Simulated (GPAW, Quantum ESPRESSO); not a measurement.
# Core-hole calculation of the Ti K edge in TiAg (P4/mmm)

Aim: the Ti K edge of TiAg (P4/mmm) by two routes, a Lanczos recursion (XSpectra) and a sum over empty bands (GPAW), to see which features are robust.

Program: Quantum ESPRESSO 7.5. Level of theory: core-hole supercells, plane-wave PAW LDA (first program; GPAW 26.7.0 follows as the second). Results are calculated unless marked as measured.

### Step 1. The starting structure

It takes space group P4/mmm (No. 123, tetragonal). Conventional cell: a = 2.902 Å, b = 2.902 Å, c = 4.077 Å, α = 90.00°, β = 90.00°, γ = 90.00°. Ag has 8 Ti at 2.89 Å and 4 Ag at 2.90 Å nearest. Ti has 8 Ag at 2.89 Å and 4 Ti at 2.90 Å nearest. Farther neighbours are not listed.

### Step 2. The field without a hole (Quantum ESPRESSO)

The ground state comes first: it tells whether the system has a gap, which decides how the excited electron is treated.

Contents of scf.in:

```
&control
   calculation='scf', prefix='x', pseudo_dir='../pp', outdir='tmp', tprnfor=.true.
/
&system
   ibrav=0, nat=2, ntyp=2, nbnd=12
   ecutwfc=45, ecutrho=310
   occupations='smearing', smearing='mv', degauss=0.015
/
&electrons
   conv_thr=2.0e-08, electron_maxstep=120
   mixing_beta=0.5
/
ATOMIC_SPECIES
Ag 1.0 Ag.lda-n-kjpaw.UPF
Ti3 1.0 Ti.lda-nx-kjpaw.UPF
CELL_PARAMETERS angstrom
  2.90200000 0.00000000 0.00000000
  0.00000000 2.90200000 0.00000000
  0.00000000 0.00000000 4.07700000
ATOMIC_POSITIONS crystal
Ag   0.00000000 0.00000000 0.00000000
Ti3  0.50000000 0.50000000 0.50000000
K_POINTS automatic
9 9 7 0 0 0
```

Contents of Ag.lda-n-kjpaw.ld1.in:

```
&input
   title='Ag', zed=47., rel=1, iswitch=3, dft='PZ',
   config='[Kr] 5s1.5 5p0 4d9.5'
/
&inputp
   file_pseudopw='Ag.lda-n-kjpaw.UPF', author='',
   lpaw=.true.,
   pseudotype=3,
   lloc=-1,
   rcloc=2.4,
   which_augfun='PSQ',
   rmatch_augfun_nc=.true.,
   nlcc=.true.,
   new_core_ps=.true.,
   rcore=1.8,
   tm=.true.,
   lgipaw_reconstruction=.true., use_paw_as_gipaw=.true.
/
6
5S  1  0  1.50  0.00  1.60  2.20  0.0
5S  1  0  0.00  6.50  1.60  2.20  0.0
5P  2  1  0.00  0.00  1.60  2.20  0.0
5P  2  1  0.00  6.00  1.60  2.20  0.0
4D  3  2  9.50  0.00  1.60  1.70  0.0
4D  3  2  0.00  0.03  1.60  1.70  0.0
```

Contents of Ti.lda-nx-kjpaw.ld1.in:

```
&input
   title='Ti', zed=22., rel=1, iswitch=3, dft='PZ',
   config='[Ar] 4s2 4p0 3d2'
/
&inputp
   file_pseudopw='Ti.lda-nx-kjpaw.UPF', author='',
   lpaw=.true.,
   pseudotype=3,
   lloc=-1,
   rcloc=2.55,
   which_augfun='PSQ',
   rmatch_augfun_nc=.true.,
   nlcc=.true.,
   new_core_ps=.true.,
   rcore=1.3,
   tm=.true.,
   lgipaw_reconstruction=.true., use_paw_as_gipaw=.true.
/
6
4S  1  0  2.00  0.00  2.00  2.75  0.0
4S  1  0  0.00  3.00  2.00  2.75  0.0
4P  2  1  0.00  0.00  2.00  2.75  0.0
4P  2  1  0.00  3.00  2.00  2.75  0.0
3D  3  2  2.00  0.00  1.20  2.30  0.0
3D  3  2  0.00  0.30  1.20  2.30  0.0
```

Command:

```sh
$ OMP_NUM_THREADS=1 mpirun --oversubscribe --bind-to none -np 4 pw.x -nk 4 -in scf.in > scf.out
```

Output:

```text
     [... banner and references ...]
using ibrav=0 with symmetry is DISCOURAGED, use correct ibrav instead

     G-vector sticks info
     --------------------

     Using Slab Decomposition

     bravais-lattice index     =            0
     lattice parameter (alat)  =       5.4840  a.u.
     unit-cell volume          =     231.7033 (a.u.)^3
     number of atoms/cell      =            2
     number of atomic types    =            2
     number of electrons       =        15.00
     number of Kohn-Sham states=           12
     kinetic-energy cutoff     =      45.0000  Ry
     charge density cutoff     =     310.0000  Ry
     scf convergence threshold =      2.0E-08
     mixing beta               =       0.5000
     number of iterations used =            8  plain     mixing
     Exchange-correlation= SLA  PZ   NOGX NOGC
                           (   1   1   0   0   0   0   0)

     celldm(1)=   5.483985  celldm(2)=   0.000000  celldm(3)=   0.000000
     celldm(4)=   0.000000  celldm(5)=   0.000000  celldm(6)=   0.000000

     crystal axes: (cart. coord. in units of alat)
               a(1) = (   1.000000   0.000000   0.000000 )
               a(2) = (   0.000000   1.000000   0.000000 )
               a(3) = (   0.000000   0.000000   1.404893 )

     reciprocal axes: (cart. coord. in units 2 pi/alat)
               b(1) = (  1.000000  0.000000  0.000000 )
               b(2) = (  0.000000  1.000000  0.000000 )
               b(3) = (  0.000000  0.000000  0.711798 )

     PseudoPot. #1 for Ag:     Pseudo is Projector augmented-wave + core cor, Zval = 11.0

     PseudoPot. #2 for Ti:     Pseudo is Projector augmented-wave + core cor, Zval =  4.0

     atomic species   valence    mass     pseudopotential
     Ag               11.00     1.00000     Ag( 1.00)
     Ti3               4.00     1.00000     Ti( 1.00)

     16 Sym. Ops., with inversion, found

   Cartesian axes

     site n.     atom                  positions (alat units)
         1        Ag     tau(   1) = (   0.0000000   0.0000000   0.0000000  )
         2        Ti3    tau(   2) = (   0.5000000   0.5000000   0.7024466  )

     number of k points=    60  Marzari-Vanderbilt smearing, width (Ry)=  0.0150
                       cart. coord. in units 2pi/alat
        k(    1) = (   0.0000000   0.0000000   0.0000000), wk =   0.0035273
        k(    2) = (   0.0000000   0.0000000   0.1016854), wk =   0.0070547
        k(    3) = (   0.0000000   0.0000000   0.2033708), wk =   0.0070547
        k(    4) = (   0.0000000   0.0000000   0.3050562), wk =   0.0070547
        k(    5) = (   0.0000000   0.1111111   0.0000000), wk =   0.0141093
[...]
k(   58) = (   0.4444444   0.4444444   0.1016854), wk =   0.0282187
        k(   59) = (   0.4444444   0.4444444   0.2033708), wk =   0.0282187
        k(   60) = (   0.4444444   0.4444444   0.3050562), wk =   0.0282187

     Dense  grid:    21423 G-vectors     FFT dimensions: (  32,  32,  45)

     Smooth grid:     9429 G-vectors     FFT dimensions: (  24,  24,  36)

     Initial potential from superposition of free atoms

     starting charge      14.9985, renormalised to      15.0000
     Starting wfcs are   18 randomized atomic wfcs
     Checking if some PAW data can be deallocated...

     per-process dynamical memory:    36.1 Mb

     Self-consistent Calculation

     iteration #  1     ecut=    45.00 Ry     beta= 0.50
     Davidson diagonalization with overlap
     ethr =  1.00E-02,  avg # of iterations =  2.0

     Threshold (ethr) on eigenvalues was too large:
     Diagonalizing with lowered threshold

     Davidson diagonalization with overlap
     ethr =  4.59E-04,  avg # of iterations =  3.9

     total energy              =    -429.29241450 Ry
     estimated scf accuracy    <       0.11290964 Ry

     iteration #  2     ecut=    45.00 Ry     beta= 0.50
     Davidson diagonalization with overlap
     ethr =  7.53E-04,  avg # of iterations =  2.0

     total energy              =    -429.31279391 Ry
     estimated scf accuracy    <       0.13126512 Ry

     iteration #  3     ecut=    45.00 Ry     beta= 0.50
     Davidson diagonalization with overlap
     ethr =  7.53E-04,  avg # of iterations =  1.6

     total energy              =    -429.33414440 Ry
     estimated scf accuracy    <       0.00277593 Ry

     iteration #  4     ecut=    45.00 Ry     beta= 0.50
     Davidson diagonalization with overlap
     ethr =  1.85E-05,  avg # of iterations =  3.4

     total energy              =    -429.33545813 Ry
     estimated scf accuracy    <       0.00036843 Ry

     iteration #  5     ecut=    45.00 Ry     beta= 0.50
     Davidson diagonalization with overlap
     ethr =  2.46E-06,  avg # of iterations =  3.2

     total energy              =    -429.33553254 Ry
     estimated scf accuracy    <       0.00004233 Ry

     iteration #  6     ecut=    45.00 Ry     beta= 0.50
     Davidson diagonalization with overlap
     ethr =  2.82E-07,  avg # of iterations =  2.5

     total energy              =    -429.33554054 Ry
     estimated scf accuracy    <       0.00000952 Ry

     iteration #  7     ecut=    45.00 Ry     beta= 0.50
     Davidson diagonalization with overlap
     ethr =  6.35E-08,  avg # of iterations =  2.9

     total energy              =    -429.33554386 Ry
     estimated scf accuracy    <       0.00000515 Ry

     iteration #  8     ecut=    45.00 Ry     beta= 0.50
     Davidson diagonalization with overlap
     ethr =  3.43E-08,  avg # of iterations =  1.1

     total energy              =    -429.33554440 Ry
     estimated scf accuracy    <       0.00000018 Ry

     iteration #  9     ecut=    45.00 Ry     beta= 0.50
     Davidson diagonalization with overlap
     ethr =  1.18E-09,  avg # of iterations =  4.5

     End of self-consistent calculation

          k = 0.0000 0.0000 0.0000 (  1189 PWs)   bands (ev):

     2.9994   4.2887   4.4071   5.8922   5.8922   6.5168   9.7905  10.2096
    12.3371  12.5337  12.5337  13.0636

          k = 0.0000 0.0000 0.1017 (  1177 PWs)   bands (ev):

     3.1935   4.3105   4.4932   5.9108   5.9108   6.5209   9.7378   9.7870
    11.8608  12.4073  12.4073  13.0538

          k = 0.0000 0.0000 0.2034 (  1172 PWs)   bands (ev):

     3.6782   4.3604   4.8004   5.9540   5.9540   6.5299   8.5020   9.6190
    11.3320  12.1398  12.1398  13.0317

          k = 0.0000 0.0000 0.3051 (  1176 PWs)   bands (ev):

     4.0640   4.4016   5.5772   5.9898   5.9898   6.5373   6.9320   9.5233
    11.1095  11.9388  11.9388  13.0139

          k = 0.0000 0.1111 0.0000 (  1181 PWs)   bands (ev):

     3.2574   4.3872   4.5294   5.7585   5.9206   6.4273   9.8780  10.2953
    11.3111  12.5129  12.8697  13.8258

[...]
k = 0.4444 0.4444 0.1017 (  1202 PWs)   bands (ev):

     4.1628   4.7527   4.7555   5.2712   7.0442   9.3268  10.5233  10.8327
    12.0737  13.0456  13.0607  14.2650

          k = 0.4444 0.4444 0.2034 (  1191 PWs)   bands (ev):

     4.2897   4.8499   4.8617   5.6611   7.0315   8.9573   9.6635   9.9852
    12.0938  13.4868  14.3458  15.3118

          k = 0.4444 0.4444 0.3051 (  1190 PWs)   bands (ev):

     4.3986   4.9288   4.9588   6.0781   7.0175   8.5530   9.1683   9.5124
    12.0827  13.5704  15.5624  16.6514

     the Fermi energy is    10.3040 ev

!    total energy              =    -429.33554453 Ry
     total all-electron energy =    -12326.520823 Ry
     estimated scf accuracy    <          3.2E-09 Ry
     smearing contrib. (-TS)   =      -0.00017838 Ry
     internal energy E=F+TS    =    -429.33536614 Ry

     The total energy is F=E-TS. E is the sum of the following terms:
     one-electron contribution =      -6.12720517 Ry
     hartree contribution      =      20.98366398 Ry
     xc contribution           =     -42.07680909 Ry
     ewald contribution        =     -73.83130274 Ry
     one-center paw contrib.   =    -328.28371312 Ry

     convergence has been achieved in   9 iterations

     Forces acting on atoms (cartesian axes, Ry/au):

     atom    1 type  1   force =     0.00000000    0.00000000    0.00000000
     atom    2 type  2   force =     0.00000000    0.00000000    0.00000000

     Total force =     0.000000     Total SCF correction =     0.000000

     XML data file, charge density, pseudopotentials, collected wavefunctions

=------------------------------------------------------------------------------=
   JOB DONE.
=------------------------------------------------------------------------------=
```

Elapsed: 5 s, on 4 MPI ranks of Arm Neoverse V1, shared host; peak memory 0.08 GiB.

Absorbing atoms carry a label of their own (element plus a letter or digit), as the spectrum program needs them as separate species.

The mesh shows no gap, so the system is treated as a metal and the core electron is put at the Fermi level (neutral cell).

### Step 3. Spectrum without a core hole, Ti atom 2 (Quantum ESPRESSO)

This cheap baseline ignores the attraction of the hole: it shows the absorber's empty states as they are in the ground state.

The absorber has 8 Ag at 2.89 Å and 4 Ti at 2.90 Å (cuboctahedral, site symmetry 4/mmm).

Contents of xspectra.in:

```
&input_xspectra
   calculation='xanes_dipole', edge='K'
   prefix='x', outdir='tmp', xiabs=2, xe0=10.304
   xonly_plot=.false., x_save_file='xanes.sav'
   xniter=3000, xcheck_conv=20, xerror=0.005
   xcoordcrys=.false., xepsilon(1)=1, xepsilon(2)=0, xepsilon(3)=0
/
&plot
   xnepoint=352, xemin=-10, xemax=45, terminator=.true., cut_occ_states=.true.
   xgamma=0.47
/
&pseudos
   filecore='../Ti.wfc'
/
&cut_occ
   cut_desmooth=0.1, cut_stepl=0.05, cut_stepu=0.05, cut_ierror=1e-5
/
8 8 6 0 0 0
```

Command:

```sh
$ OMP_NUM_THREADS=1 mpirun --oversubscribe --bind-to none -np 4 xspectra.x -nk 4 -in xspectra.in > xspectra.out
```

Output:

```text
     [... banner and references ...]
Reading input_file

     calculation: xanes_dipole

     xepsilon  [cartesian coordinates]:   1.000000   0.000000   0.000000

     xonly_plot: FALSE
        => complete calculation: Lanczos + spectrum plot

     filecore (core-wavefunction file): ../Ti.wfc

     main plot parameters:
        cut_occ_states: TRUE
        gamma_mode:  constant
        -> using xgamma [eV]:  0.47
        xemin [eV]: -10.00
        xemax [eV]:  45.00
        xnepoint:  352
        xe0 [eV]:  10.304000 (energy zero read in input file)

[...]
Results of STEP 1 successfully written in x_save_file
     x_save_file name:
     ->  xanes.sav
     x_save_file version:  2

     ... End STEP 1 ...

     ... Begin STEP 2 ...

     The spectrum is calculated using the following parameters:
        xe0 [eV]:   10.3040
        the occupied states are elimintate from the spectrum
        xemin [eV]: -10.00
        xemax [eV]:  45.00
        xnepoint:  352
        constant broadening parameter [eV]:    0.470
        Core level energy [eV]:  -4966.
         (from electron binding energy of neutral atoms in X-ray data booklet)

     Cross-section successfully written in xanes.dat

     ... End STEP 2 ...

                                END JOB XSpectra
```

The job ended after 23 s (4 MPI ranks; peak memory 0.08 GiB; 93 s of CPU time).

The Ti K spectrum, Ti atom 2, no core hole (energy from the energy zero of the input (xe0, at the border of filled and empty states); intensity scaled to a mean of 1 over the first 20 eV; the points at xe0, where the cut of filled states can leave a spike, are interpolated; polarised curves are means over the symmetry-equivalent atoms):

| E (eV) | isotropic | ε ⊥ c | ε ∥ c |
| --- | --- | --- | --- |
| -2.0 | 0.05 | 0.06 | 0.04 |
| -1.4 | 0.07 | 0.09 | 0.05 |
| -0.8 | 0.13 | 0.15 | 0.07 |
| -0.2 | 0.32 | 0.40 | 0.16 |
| 0.4 | 0.52 | 0.64 | 0.28 |
| 1.0 | 0.41 | 0.47 | 0.28 |
| 1.6 | 0.42 | 0.52 | 0.24 |
| 2.2 | 0.50 | 0.59 | 0.31 |
| 2.8 | 0.47 | 0.48 | 0.45 |
| 3.4 | 0.49 | 0.44 | 0.59 |
| 4.0 | 0.48 | 0.41 | 0.64 |
| 4.6 | 0.55 | 0.49 | 0.67 |
| 5.2 | 0.45 | 0.43 | 0.50 |
| 5.8 | 0.48 | 0.44 | 0.57 |
| 6.4 | 0.57 | 0.55 | 0.60 |
| 7.0 | 0.63 | 0.65 | 0.59 |
| 7.6 | 0.68 | 0.67 | 0.71 |
| 8.2 | 0.82 | 0.76 | 0.92 |
| 8.8 | 0.94 | 0.87 | 1.07 |
| 9.4 | 0.97 | 0.99 | 0.93 |
| 10.0 | 1.12 | 1.13 | 1.09 |
| 10.6 | 1.27 | 1.20 | 1.40 |
| 11.2 | 1.39 | 1.43 | 1.31 |
| 11.8 | 1.41 | 1.41 | 1.40 |
| 12.4 | 1.41 | 1.36 | 1.52 |
| 13.0 | 1.60 | 1.53 | 1.73 |
| 13.6 | 1.50 | 1.44 | 1.62 |
| 14.2 | 1.43 | 1.41 | 1.47 |
| 14.8 | 1.29 | 1.28 | 1.31 |
| 15.4 | 1.23 | 1.23 | 1.23 |
| 16.0 | 1.03 | 1.11 | 0.86 |
| 16.6 | 1.09 | 1.08 | 1.12 |
| 17.2 | 1.20 | 1.20 | 1.18 |
| 17.8 | 1.34 | 1.30 | 1.41 |
| 18.4 | 1.75 | 1.65 | 1.95 |
| 19.0 | 1.91 | 1.85 | 2.04 |
| 19.6 | 1.78 | 1.83 | 1.68 |
| 20.2 | 1.18 | 1.22 | 1.10 |
| 20.8 | 1.19 | 1.11 | 1.34 |
| 21.4 | 1.12 | 1.04 | 1.28 |
| 22.0 | 1.08 | 1.09 | 1.05 |
| 22.6 | 1.17 | 1.25 | 1.02 |
| 23.2 | 1.22 | 1.25 | 1.16 |
| 23.8 | 1.12 | 1.16 | 1.04 |
| 24.4 | 1.14 | 1.16 | 1.12 |
| 25.0 | 1.06 | 1.11 | 0.95 |
| 25.6 | 0.88 | 0.90 | 0.84 |
| 26.2 | 0.82 | 0.84 | 0.79 |
| 26.8 | 0.83 | 0.83 | 0.81 |
| 27.4 | 0.86 | 0.83 | 0.91 |
| 28.0 | 1.07 | 1.02 | 1.19 |
| 28.6 | 0.96 | 0.94 | 0.99 |
| 29.2 | 0.97 | 1.02 | 0.86 |
| 29.8 | 0.80 | 0.84 | 0.74 |
| 30.4 | 0.89 | 0.91 | 0.86 |
| 31.0 | 1.07 | 1.11 | 0.98 |
| 31.6 | 1.13 | 1.15 | 1.10 |

Main maxima below 30 eV (height): 0.3 eV (0.53), 4.6 eV (0.55), 12.9 eV (1.60), 13.8 eV (1.53), 19.1 eV (1.93), 20.9 eV (1.20), 23.1 eV (1.25) and 24.6 eV (1.15). A K edge sees empty p states. The weak features of the first eV are p character mixed into the empty d bands; the main 4p edge lies above them.

### Step 4. Another broadening

The final state's lifetime shortens with energy, so measured features broaden above the edge; the saved Lanczos coefficients are redrawn with a width that grows.

Contents of xspectra_plot.in:

```
&input_xspectra
   calculation='xanes_dipole', edge='K'
   prefix='x', outdir='tmp', xiabs=2, xe0=10.304
   xonly_plot=.true., x_save_file='xanes.sav'
   xniter=3000, xcheck_conv=20, xerror=0.005
   xcoordcrys=.false., xepsilon(1)=1, xepsilon(2)=0, xepsilon(3)=0
/
&plot
   xnepoint=352, xemin=-10, xemax=45, terminator=.true., cut_occ_states=.true.
   gamma_mode='variable', gamma_energy(1)=4, gamma_energy(2)=25, gamma_value(1)=0.47, gamma_value(2)=4
/
&pseudos
   filecore='../Ti.wfc'
/
&cut_occ
   cut_desmooth=0.1, cut_stepl=0.05, cut_stepu=0.05, cut_ierror=1e-5
/
8 8 6 0 0 0
```

Command:

```sh
$ OMP_NUM_THREADS=1 xspectra.x -in xspectra_plot.in > xspectra_plot.out
```

Output:

```text
     [... banner and references ...]
Reading input_file
     -------------------------------------------------------------------------

     calculation: xanes_dipole

     xonly_plot: TRUE
        => only the spectrum plot

     main plot parameters:
        cut_occ_states: TRUE
        gamma_mode:  variable
        -> first, constant up to point ( 4.00, 0.47) [eV]
        -> then, linear up to point (25.00, 4.00) [eV]
        -> finally, constant up to xemax
        xemin [eV]: -10.00
        xemax [eV]:  45.00
        xnepoint:  352
[...]
xemin [eV]: -10.00
        xemax [eV]:  45.00
        xnepoint:  352
        energy-dependent broadening parameter:
         -> first, constant up to point ( 4.00, 0.47) [eV]
         -> then, linear up to point (25.00, 4.00) [eV]
         -> finally, constant up to xemax
        Core level energy [eV]:  -4966.
         (from electron binding energy of neutral atoms in X-ray data booklet)

     Cross-section successfully written in xanes.dat

     -------------------------------------------------------------------------
                                END JOB XSpectra
     -------------------------------------------------------------------------
[key lines of the parts left out:]
Fermi level [eV]:  10.6620
```

Run time: 5.9 s. Hardware: 1 MPI rank; peak memory 0.07 GiB.

With a Lorentzian half width 0.47 eV up to 4 eV, rising linearly to 4 eV at 25 eV, the maxima are 0.3 eV (0.58), 2.2 eV (0.55), 4.4 eV (0.60), 13.0 eV (1.39) and 18.5 eV (1.36).

### Step 5. Supercell without a hole, the energy reference (Quantum ESPRESSO)

The photon energy needs a difference of total energies, so the cell and mesh of the coming hole run are first run without a hole.

Contents of scf.in:

```
&control
   calculation='scf', prefix='x', pseudo_dir='../pp', outdir='tmp', tprnfor=.true.
/
&system
   ibrav=0, nat=8, ntyp=2, nbnd=37
   ecutwfc=45, ecutrho=310
   occupations='smearing', smearing='mv', degauss=0.015
/
&electrons
   conv_thr=8.0e-08, electron_maxstep=120
   mixing_beta=0.5
/
ATOMIC_SPECIES
Ag 1.0 Ag.lda-n-kjpaw.UPF
Ti 1.0 Ti.lda-nx-kjpaw.UPF
CELL_PARAMETERS angstrom
  2.90200000 2.90200000 4.07700000
  -2.90200000 2.90200000 -4.07700000
  -2.90200000 2.90200000 4.07700000
ATOMIC_POSITIONS crystal
Ag   0.00000000 0.00000000 0.00000000
Ag   0.50000000 0.50000000 0.00000000
Ag   0.00000000 0.50000000 0.50000000
Ag   0.50000000 0.00000000 0.50000000
Ti   0.50000000 0.00000000 0.00000000
Ti   0.00000000 0.50000000 0.00000000
Ti   0.50000000 0.50000000 0.50000000
Ti   0.00000000 0.00000000 0.50000000
K_POINTS automatic
6 6 6 0 0 0
```

Command:

```sh
$ OMP_NUM_THREADS=1 mpirun --oversubscribe --bind-to none -np 4 pw.x -nk 4 -in scf.in > scf.out
```

Output:

```text
     [... banner and references ...]
[banner, memory and clock lines left out]
Found identity + ( -0.5000 -0.5000  0.0000) symmetry
     This is a supercell, fractional translations are disabled
     using ibrav=0 with symmetry is DISCOURAGED, use correct ibrav instead

     G-vector sticks info

     bravais-lattice index     =            0
     lattice parameter (alat)  =      10.9319  a.u.
     unit-cell volume          =     926.8130 (a.u.)^3
[...]
atom    1 type  1   force =     0.00000000   -0.00000000   -0.00000000
     atom    2 type  1   force =     0.00000000    0.00000000    0.00000000
     atom    3 type  1   force =     0.00000000   -0.00000000    0.00000000
[...]
atom    7 type  2   force =     0.00000000    0.00000000    0.00000000
     atom    8 type  2   force =     0.00000000    0.00000000   -0.00000000

     Total force =     0.000000     Total SCF correction =     0.000000

     XML data file, charge density, pseudopotentials, collected wavefunctions
[key lines of the parts left out:]
!    total energy              =   -1717.34182169 Ry
the Fermi energy is    10.3608 ev
convergence has been achieved in  12 iterations
```

Wall time 54 s (4 MPI ranks); peak memory 0.2 GiB; 3.6 min of CPU time.

Reference energy: -670843.434 eV with the cores included.

(Part 1 of 5 ends here.)

[Banner, clock and machine lines of the logs are left out without a mark of their own.]

[Logs are printed without paths, hosts, clocks, repeated set-up lines and the standing remarks that a program may print on its own settings, such as how far it seeks lower states.]

[Hosts, paths, dates, database ids (printed as entryN), source tags and the programs' standing remarks are cut or masked in the printed files.]

[Lists of maxima count a maximum above −3 eV only where it reaches 4 % of the highest in the window and stands out from its surroundings by 2 % of it (1.5 % where it reaches 55 %); shoulders and weaker maxima are passed over, and of the rest the first, up to two pre-edge ones and the few strongest are named.]
